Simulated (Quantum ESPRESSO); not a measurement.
## KTaO3: pressure against volume, fitted and tested on a withheld row

System: KTaO3, 1 K, 1 Ta and 3 O in the cell, space group Pm-3m. From the study “KTaO3 (Pm-3m): phonons under pressure, with a fit”.

Method: DFT LDA, scalar-relativistic, plane waves, PseudoDojo norm-conserving pseudopotentials (Quantum ESPRESSO 7.5). Settings shared by all rows: cutoff 92 Ry, 8×8×8 k-mesh, fixed occupations, SCF threshold 1.00e-12 Ry. The fit misses the runs of T1u(1) by up to 2.7 cm⁻¹, so those coefficients are rough.

Each row is one run; the cell is scaled evenly and the fractional positions agree within 0.0002.

Computed values, one withheld (times on 8 MPI ranks of Arm Neoverse V2, shared host):

| volume (Å³/atom) | pressure (GPa) | time |
| --- | --- | --- |
| 11.318 | 20.00 | 17 s |
| 11.472 | 16.00 | 17 s |
| 11.637 | 12.00 | 18 s |
| 11.815 | 8.00 | 17 s |
| 12.008 | 4.00 | 18 s |
| 12.219 | 0.00 | 16 s |
| 12.453 | ? | 18 s |

**Question.** Choose a law, fit it, and give the withheld pressure (volume = 12.453 Å³/atom).

**Law.** The bulk modulus is B = −dP/d ln V, and it changes with volume, so the pressure is fitted as a parabola in u = ln(V/11.815). In symbols, P = c0 + c1 u + c2 u², with pressure in GPa.

**Fit.** Least squares on 6 rows gives c0 = 7.9965, c1 = -255.906 and c2 = 541.746.

| volume (Å³/atom) | u | computed | fit | computed − fit |
| --- | --- | --- | --- | --- |
| 11.318 | -0.042976 | 20.00 | 19.995 | 0.005 |
| 11.472 | -0.029461 | 16.00 | 16.006 | -0.006 |
| 11.637 | -0.01518 | 12.00 | 12.006 | -0.006 |
| 11.815 | 0 | 8.00 | 7.997 | 0.003 |
| 12.008 | 0.016203 | 4.00 | 3.992 | 0.008 |
| 12.219 | 0.033622 | 0.00 | 0.005 | -0.005 |

At V = 11.815, where u = 0, the slope gives B = −dP/d ln V = 256 GPa. The fit crosses zero pressure at u = 0.0336, V = 12.22 Å³/atom.

**Prediction.** At volume = 12.453 Å³/atom, u = 0.052592, so the law predicts -3.964 GPa. The computed value is -4.00 GPa, 0.036 below the prediction. The row lies beyond the fitted rows, so this is an extrapolation. The miss is 6.4 times the rms residual of the fit, 0.006.

[Hosts, paths, dates, database ids (printed as entryN), source tags and the programs' standing remarks are cut or masked in the printed files.]
